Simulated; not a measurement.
# The substitutional impurity F_As in BAs (F-43m) at charge +2, part 2 of 2

One charge state (+2) of a substitutional impurity in BAs (F-43m), run in a cell of 64 host atoms with 1 As taken out and 1 F put in.

Plane-wave PAW DFT, PBE; relaxation and single points of a defect supercell at fixed charge in a uniform background.

So far. Step 2 (Relaxation, PBE): Among the atoms that came to bonding distance: B57–F8 1.41 Å (from 2.08).

**3. Single point on the relaxed structure**

Level of this step: plane-wave PAW DFT, PBE; single point of a charged defect supercell on the structure relaxed with PBE; PAW set soft_1.

The relaxed structure is kept and the sampling changed to a 2×2×2 shifted mesh. This run also reports how far each state near the gap is spread.

The sampling is now a 2×2×2 shifted mesh.

File qp2.point/input.yaml:

```yaml
crystal:
  checkpoint: "../qp2.relax_smeared.run"
  host: checkpoint
total_charge: 2
basis:
  ecutwfc: 420
  xc_grid: 2
hamiltonian:
  xc: pbe
  pseudopotentials: { kind: paw, paw: { folder: soft_1 } }
kpoints:
  mp_grid: { grid: [2, 2, 2], shift: [0.5, 0.5, 0.5] }
scf:
  occupations: { method: fermi_dirac, width: 0.01 }
  max_iter: 60
output:
  forces: true
  eigenvalues: true
  charged_corrections:
    epsilon: 9.86
    static_epsilon: 9.94
    defect_position: [0.375, 0.375, 0.375]
  eigenstates: { localisation: true }
  populations: true
  band_densities: [{ bands: [v1, v1] }, { bands: [c1, c1] }]
  write_density: true
  write_potential: true
  volumetric_format: npy
  elf: true
checkpoint:
  read: "../qp2.relax_smeared.run"
  write: "../qp2.point.run"
  compress: false
  write_wavefunctions: false
  write_every: 100000
```

Started as:

```bash
$ dft run input.yaml --threads 4 --pin off --max-ram 7536MiB --backend cpu --events-out ev --progress --plain --runs-dir out
```

Numbers of over 12 decimals in the logs are rounded to 6 here.

The log of the run:

```text
[...]
crystal.checkpoint: the structure is that of <dir>, a `relax` run, at its step 11: its result, under pbe at a charge of 2 e; 64 atoms read, 0 with a starting moment; crystal.structure_sha256 for this input is
[...]
Crystal: 64 atoms, lattice volume = 889.892 Å³
Basis set: ecut = 420 eV, 17365 PW (Γ), exchange–correlation on 144×144×144 points (8 copies of the dense FFT grid, shifted against one another)
Bands: 347, of which v1, the nominal top of the filled ones, is band 283 counted from 1 (282 counted from 0)
Symmetry: 1 space group operations
[...]
k-points: 4 of 8 (time reversal used)
[...]
Stability of the state it starts from, as read at its close in the unpolarized treatment: not read negative (Ritz values of 1 − χ₀K, real part plus size of imaginary part, from 1.1 to 1.9, by its mixing steps under no symmetry)
[...]
iter 1 solved again at ethr=1.53e-4 eV; its pass at ethr=3.10e-3 eV (dr2=8.66e-1 eV) is discarded
[...]
SCF iter   9: F=-156356.215668 eV  HF=-156356.215668 eV  |F-HF|=1.01e-8  |Δ(HF+E_count)|=   1.44e-7  Δρ=2.30e-6  dr2=5.72e-8  ethr=1.77e-11  ⟨swp⟩=13.0  Hψ=11631  notcnv=0
SCF 1 converged in 9 iterations: F = -156356.215668 eV  dr2 = 5.72e-8
[...]
SCF converged after 9 iterations
Free energy (F): -156356.215668 eV
[...]
Internal energy: -156356.215668 eV  (E = F + TS)
E sigma→0 (E₀):  -156356.215668 eV
Fermi energy:    9.827065 eV
[...]
--- Forces (eV/Å), atoms counted from 1 ---
  atom   1  B     -0.18201117    -0.18428796     0.18262278
  atom   2  B     -0.17483347    -0.03890332     0.03956029
  [... 5 atoms left out ...]
  atom   8  F     -0.41927696    -0.41787514     0.41866027
  [... 3 atoms left out ...]
  atom  12  B     -0.12147381     0.00771126     0.12152675
  [... 1 atom left out ...]
  atom  14  As     0.01701878     0.30720368    -0.44389415
  atom  15  As     0.44381247     0.30777901    -0.01706952
  [... 3 atoms left out ...]
  atom  19  B     -0.12167745    -0.12187936    -0.00775647
  [... 1 atom left out ...]
  atom  21  As     0.01605640     0.44392451    -0.30704618
  [... 12 atoms left out ...]
  atom  34  B      0.00812284    -0.12242770     0.12136203
  [... 2 atoms left out ...]
  atom  37  As     0.30713623     0.44449148    -0.01547660
  atom  38  As     0.30808250     0.01541075    -0.44441091
  [... 18 atoms left out ...]
  atom  57  B      0.13328614     0.13234700    -0.13295228
  [... 7 atoms left out ...]
  max |Σ_I F_I| component: 4.96e-5 eV/Å
--- Charged-cell corrections in eV (Makov–Payne, q = +2.000 e, ε = 9.860 of the electrons, 9.940 with the ions) ---
[...]
E_corr1          = +0.861584  (monopole, q²α_M/2εL)
  F Makov-Payne    = n/a  (the rows are of the electrons' constant alone; dft place-levels tells what screens the charge)
[...]
--- Band table (eV) ---
[...]
[... further k-points left out ...]
--- Löwdin populations: 64 sites ---
  site symbol       q [e]
     0      B      3.5604
     1      B      3.5736
  [... 5 atoms left out ...]
     7      F      7.2994
  [... 3 atoms left out ...]
    11      B      3.3002
  [... 1 atom left out ...]
    13     As     14.3330
    14     As     14.3330
  [... 3 atoms left out ...]
    18      B      3.3003
  [... 1 atom left out ...]
    20     As     14.3330
  [... 12 atoms left out ...]
    33      B      3.3002
  [... 2 atoms left out ...]
    36     As     14.3330
    37     As     14.3330
  [... 18 atoms left out ...]
    56      B      3.1062
  [... 7 atoms left out ...]
  spilling = 0.002270 (of n_electrons = 566.000000)
--- Band densities, each state counted as filled ---
  window                                       electrons  max residual (eV)  cut levels
  bands: [v1, v1]                               2.000000             2.7e-9           1
  bands: [c1, c1]                               2.000000             1.3e-4           0
```

Wall time 97 s (4 threads of Arm Neoverse V2, shared host); peak memory 5.1 GiB; 6.4 min of CPU time.

Reading the cycles: dr2 is the Hartree energy of the density residual (eV), the measure of convergence; HF is the Harris–Foulkes estimate of the energy, which meets the free energy F at convergence.

Under PBE at a 2×2×2 shifted mesh the largest force component on this structure is 0.44 eV/Å, so it isn't at rest in these settings.

States next to the filling edge at the first k-point, on the run's own zero (eigenstates.tsv). The participation number counts the atoms that a state is spread over, of 64; bands count from 0.

| spin | band | energy (eV) | occupation | participation | largest share on | share |
| --- | --- | --- | --- | --- | --- | --- |
| both | 277 | 8.563 | 2.00 | 50.3 | B9 | 0.04 |
| both | 278 | 8.867 | 2.00 | 47.5 | As64 | 0.04 |
| both | 279 | 8.867 | 2.00 | 47.5 | B52 | 0.04 |
| both | 280 | 8.895 | 2.00 | 53.2 | B33 | 0.03 |
| both | 281 | 9.553 | 2.00 | 54.2 | B57 | 0.04 |
| both | 282 | 9.553 | 2.00 | 54.2 | B57 | 0.04 |
| both | 283 | 10.040 | 0.00 | 10.9 | B12 | 0.17 |
| both | 284 | 11.104 | 0.00 | 7.3 | B12 | 0.30 |
| both | 285 | 11.104 | 0.00 | 7.3 | B34 | 0.33 |
| both | 286 | 11.908 | 0.00 | 59.8 | B4 | 0.02 |
| both | 287 | 11.908 | 0.00 | 59.8 | B18 | 0.02 |

Under PBE at the first k-point of a 2×2×2 shifted mesh, the highest filled state is spread over 54 of 64 atoms, and the lowest empty one, 0.49 eV above it, is spread over 11 of 64 atoms.

Valence electrons by atom (Löwdin), nearest atoms first, with the excess over far atoms of the same element, which can also hold differences between inequivalent host sites (the log counts sites from 0):

| atom | distance from the centre (Å) | electrons | excess |
| --- | --- | --- | --- |
| F8 | 0.72 | 7.299 | - |
| B57 | 2.13 | 3.106 | -0.452 |
| B12 | 2.43 | 3.300 | -0.258 |
| B34 | 2.43 | 3.300 | -0.258 |
| B19 | 2.43 | 3.300 | -0.258 |
| As15 | 3.39 | 14.333 | -0.012 |
| As37 | 3.39 | 14.333 | -0.012 |
| As14 | 3.40 | 14.333 | -0.012 |

Smooth density of the highest filled band in the ac plane at fractional y = 0.375, through the centre, with atoms of As and F within 0.45 Å of it.

Values in units of 1e-3 Å⁻³, 13 rows by 16 columns, each cell a mean:
```
2.2 0.3 0.1 0.4 1.6 3.1 6.6 6.9 2.0 0.3 0.2 0.3 1.3 2.1 3.5 5.2
1.0 0.1 0.0 0.4 2.8 2.7 2.1 4.2 1.3 0.2 0.0 0.2 2.2 2.3 1.5 2.8
0.6 0.3 0.6 0.8 2.9 5.7 4.1 2.4 1.0 0.5 0.6 0.7 1.5 3.4 2.5 1.7
0.6 1.8 5.2 4.9 1.5 1.0 1.1 0.9 1.6 2.4 4.1 4.2 1.3 0.5 0.5 0.5
1.2 1.6 2.8 5.6 1.9 0.2 0.1 0.4 2.3 2.4 2.1 4.5 1.4 0.1 0.1 0.2
2.4 4.3 1.8 1.6 1.2 0.4 0.1 0.5 3.1 4.5 2.7 2.5 1.0 0.3 0.4 0.6
1.5 1.5 0.9 0.9 1.0 0.4 1.0 0.6 0.9 1.6 1.2 1.1 1.5 1.7 3.8 4.1
1.9 0.2 0.2 0.7 0.7 0.5 6.3 3.6 0.2 0.1 0.1 0.6 3.2 3.0 4.3 7.5
1.1 0.2 0.5 1.3 1.3 0.4 0.6 0.6 0.4 0.3 0.2 0.6 4.3 4.7 2.3 3.4
1.0 0.9 1.7 3.6 3.1 1.4 0.8 0.9 1.1 1.5 2.7 2.3 1.7 2.7 1.8 1.3
1.3 1.8 2.4 4.1 2.5 1.0 0.5 0.6 1.1 1.8 5.2 6.7 1.6 0.2 0.1 0.3
0.8 1.2 1.4 1.8 0.8 0.2 0.1 0.4 2.9 2.8 1.5 3.3 0.9 0.1 0.1 0.2
1.1 0.8 1.3 1.3 0.9 0.9 1.5 1.5 1.9 2.9 1.3 0.8 0.6 0.6 1.2 1.9
```
Columns run along a (9.6 Å), rows up along c (9.6 Å). Atoms in or near the plane, at fractional coordinates: As at (0.12, 0.12), F at (0.42, 0.42), As at (0.12, 0.62), As at (0.37, 0.87), As at (0.62, 0.12), As at (0.87, 0.37), As at (0.63, 0.63), As at (0.88, 0.88).

Smooth density of the lowest empty band in the ac plane at fractional y = 0.375, through the centre, with atoms of As and F within 0.45 Å of it.

Ten steps, logarithmic in the rise over the least value, from '_' (-0.09 × 1e-2 Å⁻³) to '@' (3.22 × 1e-2 Å⁻³), each cell a mean:
```
==++++++==------::--------------==++++++++==++****++--
----==--------::::----------::----==========++******++
==----------::::::----------::::------====++++..__****
==--------::::::::--------::::--------====++++====**++
======----::::::::::::::----------------==++++++++++++
****++==--------::::::::----------------====++++====++
**##**==--------::::::::----------==--------========++
**##**++--------::----------------====------------==++
****++**==----------------------------==----------==++
======++++====++++++============--------------------==
--------==++####****++============------------::::----
--::::--++##%%%%##**========++====------------::::----
--::--==**##%%%%##++==++--========--------------------
--::--==**##%%%%**==%%@@##--======----::::::----------
--::--==**##%%##**==##@@**==++++==----::::::----------
::::--==**##%%%%##**==++==++**++==----::::::----------
------==++##%%%%%%####**######**++--::::--::::::::::::
--------++##%%%%%%%%##%%%%%%%%**==----------::::::::--
----------++##%%%%%%####%%%%##**------------::::------
--------==--++****##**####****====--------::::--------
++++++**++----==++++++++++====--++++==--------------==
######**==----------------------==******++==------==++
##%%##**==--------::::::::::::--==**####**++==----==++
**####**==--------::::----------==********++====----==
```
Columns run along a (9.6 Å), rows up along c (9.6 Å). Atoms in or near the plane, at fractional coordinates: As at (0.12, 0.12), F at (0.42, 0.42), As at (0.12, 0.62), As at (0.37, 0.87), As at (0.62, 0.12), As at (0.87, 0.37), As at (0.63, 0.63), As at (0.88, 0.88).

Electrostatic potential energy in the ac plane at fractional y = 0.375, through the centre, with atoms of As and F within 0.45 Å of it. With pseudopotentials it is smooth inside the atoms' cores, unlike the true potential.

Values in eV, 13 rows by 16 columns, each cell a mean:
```
11 12 12 12  7 -2 -1  3 11 12 12 12  7 -2 -1  3
11 13 13 12  0 11 19 -3 11 13 13 12  1 10 19 -4
11 12 12 12  7 -1 -1  3 11 12 12 12  7 -1 -1  3
 9  1  0  7 11 11 11 11  9  1 -1  6 11 11 11 11
 1  9 16 -3 11 13 13 12  2  8 17 -3 10 13 13 12
 4  0  3  0 11 13 13 12  5 -1  3  0 11 13 13 12
11  9  8 11 13 13  7  8 11 10  9 10 10  5  4  9
11 13 13 13 14 11 -7 -3 12 13 13 12  2  4  9 -2
11 13 13 13 14 14 10 11 13 13 13 12  2  4  9 -2
11  9  8 11 13 13 14 13 12  9  8 10 10  5  4  9
 4 -1  3  0 11 13 13 12  4  0  2  1 11 13 13 12
 1  8 16 -3 11 13 13 12  0  9 16 -3 11 13 13 12
 9  0 -1  6 11 11 11 11  8  1  0  6 11 11 11 11
```
Columns run along a (9.6 Å; values clipped at the 3rd and 97th percentile), rows up along c (9.6 Å). Atoms in or near the plane, at fractional coordinates: As at (0.12, 0.12), F at (0.42, 0.42), As at (0.12, 0.62), As at (0.37, 0.87), As at (0.62, 0.12), As at (0.87, 0.37), As at (0.63, 0.63), As at (0.88, 0.88).

From the caveats of place-levels on the PBE run of this state at a 2×2×2 shifted mesh, each cut to its opening words:

- charge +2: it parts from the run at its places by a charge that spreads by about 2 Å along one vector (1.7 Å or more is wide), by its potential at epsilon 9.86, taken for [...]
- charge +2: the host's ions (past the first shell or, of a walk that freed a part, those that it held) aren't shown at rest: they stand up to 0.046 Å off their sites, 1.75 [...]
- charge +2: its sublattices stand up to 0.0072 Å off the host's, which by the two runs' forces adds about +0.05 eV to its energy against the host's, and moves the band [...]
- charge +2: its displacements don't fall off away from the defect: farther atoms stand 0.013 Å off the host's places

**4. What came out**

```json
{"charge": "+2", "total moment": "none, the run has no spin polarisation", "energy gained in the first finished relaxation of this state as set up": "2.26 eV, from the randomly displaced start", "largest displacement from the ideal sites": "0.72 Å", "neighbours of F8": "B 1.41, B 2.76, B 2.76, B 2.76, As 2.87, As 2.87, As 2.87 Å", "move of F8 off its site": "0.72 Å", "highest filled state at the first k-point": "spread over 54 of 64 atoms", "lowest empty state at the first k-point": "0.49 eV above it, spread over 11 of 64 atoms"}
```

At charge +2 the cell relaxes by 2.26 eV from its start (a figure that depends in part on that start) in its first finished relaxation; after the last one (PBE) atoms stand up to 0.72 Å from the ideal sites; at the first k-point the highest filled state is spread over 54 of 64 atoms and the lowest empty one lies 0.49 eV above it. place-levels (PBE) holds charge +2 at 0 μB (lowest) and 2 μB (0.39 eV over the lowest). The energy fell by 2.263 eV from the randomly displaced start; against the sites as typed, F8 ends farthest off, by 0.72 Å, once the mean shift is taken out. F8 ends 0.72 Å from where it was put, so the defect's name tells the start alone. Against a neutral run at the same places, place-levels reads the difference in charge as wide (2.01 Å where it is widest against the cell, wide from 1.67 Å); the carrier so read can be that of either run. What this leaves open: PBE makes the gap too small and tends to spread out bound carriers; force components of up to 0.44 eV/Å remain in a run at the final settings.

[Logs are printed without paths, hosts, clocks, repeated set-up lines and the standing remarks that a program may print on its own settings, such as how far it seeks lower states.]

[Hosts, paths, dates, database ids (printed as entryN), source tags and the programs' standing remarks are cut or masked in the printed files.]

[A defect's name tells the site on which it was built; relaxed atoms can leave that site.]

[For some hosts the program warned that the k-mesh of the response run may be too coarse for force constants and the static dielectric constant; such warnings are not shown here.]
